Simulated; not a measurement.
# The substitutional impurity Sc_Ca in CaO (Fm-3m) at charge +1, part 2 of 2

Aim: the structure, spin and electronic states of Sc_Ca in CaO (Fm-3m) with charge +1. The model is a cell of 54 host atoms with 1 Ca taken out and 1 Sc put in.

Plane-wave PAW DFT, r2SCAN; relaxation and single points of a defect supercell at fixed charge in a uniform background.

So far: Starting point; Relaxing the atoms, r2SCAN.

## (3) Single point on the relaxed structure

Level of this step: plane-wave PAW DFT, r2SCAN; single point of a charged defect supercell on the structure relaxed with r2SCAN; PAW set soft_1.

The relaxed structure is kept and the sampling changed to a 2×2×2 shifted mesh. This run also reports how far each state near the gap is spread.

The sampling is now a 2×2×2 shifted mesh.

File qp1.point/input.yaml:

```yaml
crystal:
  checkpoint: "../qp1.relax.run"
  host: checkpoint
total_charge: 1
basis:
  ecutwfc: 500
  xc_grid: 2
hamiltonian:
  xc: r2scan
  pseudopotentials: { kind: paw, paw: { folder: soft_1 } }
kpoints:
  mp_grid: { grid: [2, 2, 2], shift: [0.5, 0.5, 0.5] }
scf:
  occupations: { method: fermi_dirac, width: 0.01 }
  max_iter: 80
output:
  forces: true
  eigenvalues: true
  charged_corrections:
    epsilon: 3.85
    static_epsilon: 16.67
    defect_position: [0.666667, 0.666667, 0.333333]
  eigenstates: { localisation: true }
  populations: true
checkpoint:
  read: "../qp1.relax.run"
  write: "../qp1.point.run"
  compress: false
  write_wavefunctions: false
  write_every: 100000
```

On the command line:

```sh
dft run input.yaml --threads 4 --pin off --max-ram 15073MiB --backend cpu --events-out ev --progress --plain --runs-dir out
```

Numbers of over 12 decimals in the logs are rounded to 6 here.

What it wrote:

```text
[...]
crystal.checkpoint: the structure is that of <dir>, a `relax` run, at its step 4: its result, under r2scan at a charge of 1 e; 54 atoms read, 0 with a starting moment; crystal.structure_sha256 for this input is
[...]
Crystal: 54 atoms, lattice volume = 744.345 Å³
Basis set: ecut = 500 eV, 18883 PW (Γ), exchange–correlation on 150×150×150 points (8 copies of the dense FFT grid, shifted against one another)
Bands: 270, of which v1, the nominal top of the filled ones, is band 216 counted from 1 (215 counted from 0)
Symmetry: 1 space group operations
[...]
k-points: 4 of 8 (time reversal used)
[...]
SCF iter   6: F=-64970.547828 eV  HF=-64970.547828 eV  |F-HF|=8.53e-9  |Δ(HF+E_count)|=   5.96e-8  Δρ=2.67e-6  dr2=4.12e-8  dr2_τ=6.90e-9  ethr=2.31e-11  ⟨swp⟩=17.5  Hψ=5912  notcnv=0
SCF 1 converged in 6 iterations: F = -64970.547828 eV  dr2 = 4.12e-8
[...]
SCF converged after 6 iterations
Free energy (F): -64970.547828 eV
[...]
Internal energy: -64970.547828 eV  (E = F + TS)
E sigma→0 (E₀):  -64970.547828 eV
Fermi energy:    9.570302 eV
[...]
--- Forces (eV/Å), atoms counted from 1 ---
  atom   1  Ca     0.00264163     0.00470754    -0.00457503
  atom   2  O      0.00563296     0.00347413    -0.00195544
  [... 18 atoms left out ...]
  atom  21  Ca    -0.00222542     0.00519870     0.00373708
  [... 6 atoms left out ...]
  atom  28  O     -0.00570349    -0.00098987    -0.01446811
  [... 3 atoms left out ...]
  atom  32  O     -0.00536381    -0.01090614    -0.00169836
  atom  33  Ca     0.00482283     0.00477446     0.00340062
  atom  34  O      0.00345230     0.00283348     0.00333593
  [... 9 atoms left out ...]
  atom  44  O     -0.02125699    -0.00042523    -0.00087458
  [... 1 atom left out ...]
  atom  46  O      0.00130630     0.01175605     0.00376262
  [... 2 atoms left out ...]
  atom  49  Ca     0.00547763     0.00527598     0.00239697
  atom  50  O     -0.00126717     0.00376419     0.01435597
  atom  51  Sc     0.01469523    -0.00499784    -0.00400401
  [... 3 atoms left out ...]
  max |Σ_I F_I| component: 7.80e-2 eV/Å
--- Charged-cell corrections in eV (Makov–Payne, q = +1.000 e, ε = 3.850 of the electrons, 16.670 with the ions) ---
[...]
E_corr1          = +0.595995  (monopole, q²α_M/2εL)
  F Makov-Payne    = n/a  (the rows are of the electrons' constant alone; dft place-levels tells what screens the charge)
[...]
--- Band table (eV) ---
[...]
[... further k-points left out ...]
--- Löwdin populations: 54 sites ---
  site symbol       q [e]
     0     Ca      8.3348
     1      O      7.3633
  [... 18 atoms left out ...]
    20     Ca      8.3293
  [... 6 atoms left out ...]
    27      O      7.2169
  [... 3 atoms left out ...]
    31      O      7.2171
    32     Ca      8.3293
    33      O      7.2188
  [... 9 atoms left out ...]
    43      O      7.2153
  [... 1 atom left out ...]
    45      O      7.2170
  [... 2 atoms left out ...]
    48     Ca      8.3293
    49      O      7.2168
    50     Sc      9.8712
  [... 3 atoms left out ...]
  spilling = 0.017471 (of n_electrons = 432.000000)
```

Elapsed: 68 s, on 4 threads of Intel Xeon Platinum 8259CL at 2.50GHz (Skylake/Cascade Lake), shared host; peak memory 4.8 GiB; 4.3 min of CPU time.

In the SCF lines HF is the Harris–Foulkes energy and dr2 the Hartree energy of the density residual, in eV; the loop may stop once dr2 is under the threshold and the program's other checks hold. Hψ counts applications of the Hamiltonian.

Under r2SCAN at a 2×2×2 shifted mesh the largest force component on this structure is 0.02 eV/Å.

States next to the filling edge at the first k-point, on the run's own zero (eigenstates.tsv). The participation number counts the atoms that a state is spread over, of 54; bands count from 0.

| spin | band | energy (eV) | occupation | participation | largest share on | share |
| --- | --- | --- | --- | --- | --- | --- |
| both | 210 | 7.087 | 2.00 | 19.0 | O26 | 0.10 |
| both | 211 | 7.087 | 2.00 | 19.0 | O26 | 0.10 |
| both | 212 | 7.102 | 2.00 | 20.6 | O20 | 0.07 |
| both | 213 | 7.220 | 2.00 | 25.8 | O26 | 0.06 |
| both | 214 | 7.365 | 2.00 | 26.3 | O20 | 0.05 |
| both | 215 | 7.365 | 2.00 | 26.3 | O30 | 0.05 |
| both | 216 | 11.967 | 0.00 | 20.5 | Sc51 | 0.18 |
| both | 217 | 11.967 | 0.00 | 20.5 | Sc51 | 0.18 |
| both | 218 | 12.002 | 0.00 | 18.3 | Sc51 | 0.20 |
| both | 219 | 12.501 | 0.00 | 36.2 | Sc51 | 0.09 |
| both | 220 | 12.521 | 0.00 | 31.1 | Sc51 | 0.12 |

Under r2SCAN at the first k-point of a 2×2×2 shifted mesh, the highest filled state is spread over 26 of 54 atoms, and the lowest empty one, 4.60 eV above it, is spread over 21 of 54 atoms.

Valence electrons by atom (Löwdin), nearest atoms first, with the excess over far atoms of the same element, which can also hold differences between inequivalent host sites (the log counts sites from 0):

| atom | distance from the centre (Å) | electrons | excess |
| --- | --- | --- | --- |
| Sc51 | 0.01 | 9.871 | - |
| O32 | 2.21 | 7.217 | -0.146 |
| O28 | 2.21 | 7.217 | -0.146 |
| O44 | 2.21 | 7.215 | -0.148 |
| O50 | 2.21 | 7.217 | -0.146 |
| O34 | 2.21 | 7.219 | -0.144 |
| O46 | 2.22 | 7.217 | -0.146 |
| Ca33 | 3.38 | 8.329 | -0.006 |

From the caveats of place-levels on the r2SCAN run of this state at a 2×2×2 shifted mesh, each cut to its opening words:

- charge +1: how wide its charge is, is not read beside other atoms or cores, and a band state would take no correction
- charge +1: its alignment with the host at atomic sites is doubtful: the cell is too small to show whether the defect's potential has decayed: take a larger one

## (4) Outcome

```json
{
 "charge": "+1",
 "total moment": "none, the run has no spin polarisation",
 "energy gained in the first finished relaxation of this state as set up": "1.51 eV, from the randomly displaced start",
 "largest displacement from the ideal sites": "0.19 Å",
 "neighbours of Sc51": "O 2.21, O 2.21, O 2.21, O 2.21, O 2.21, O 2.22 Å",
 "move of Sc51 off its site": "0.00 Å",
 "highest filled state at the first k-point": "spread over 26 of 54 atoms",
 "lowest empty state at the first k-point": "4.60 eV above it, spread over 21 of 54 atoms"
}
```

At charge +1 the cell relaxes by 1.51 eV from its start (a figure that depends in part on that start) in its first finished relaxation; after the last one (r2SCAN) atoms stand up to 0.19 Å from the ideal sites; at the first k-point the highest filled state is spread over 26 of 54 atoms and the lowest empty one lies 4.60 eV above it. place-levels (r2SCAN) holds charge +1 at 0 μB, and puts (+1/0) at 4.24 eV (no change of the lowest state) above the valence top, with a gap of 4.20 eV. The energy fell by 1.506 eV from the randomly displaced start; against the sites as typed, O44 ends farthest off, by 0.19 Å, once the mean shift is taken out. Against a neutral run at the same places, place-levels reads the difference in charge as wide (3.06 Å where it is widest against the cell, wide from 1.44 Å); the carrier so read can be that of either run. What this leaves open: r2SCAN makes the gap too small and tends to spread out bound carriers.

[Logs are printed without paths, hosts, clocks, repeated set-up lines and the standing remarks that a program may print on its own settings, such as how far it seeks lower states.]

[Hosts, paths, dates, database ids (printed as entryN), source tags and the programs' standing remarks are cut or masked in the printed files.]

[A defect's name tells the site on which it was built; relaxed atoms can leave that site.]

[For some hosts the program warned that the k-mesh of the response run may be too coarse for force constants and the static dielectric constant; such warnings are not shown here.]
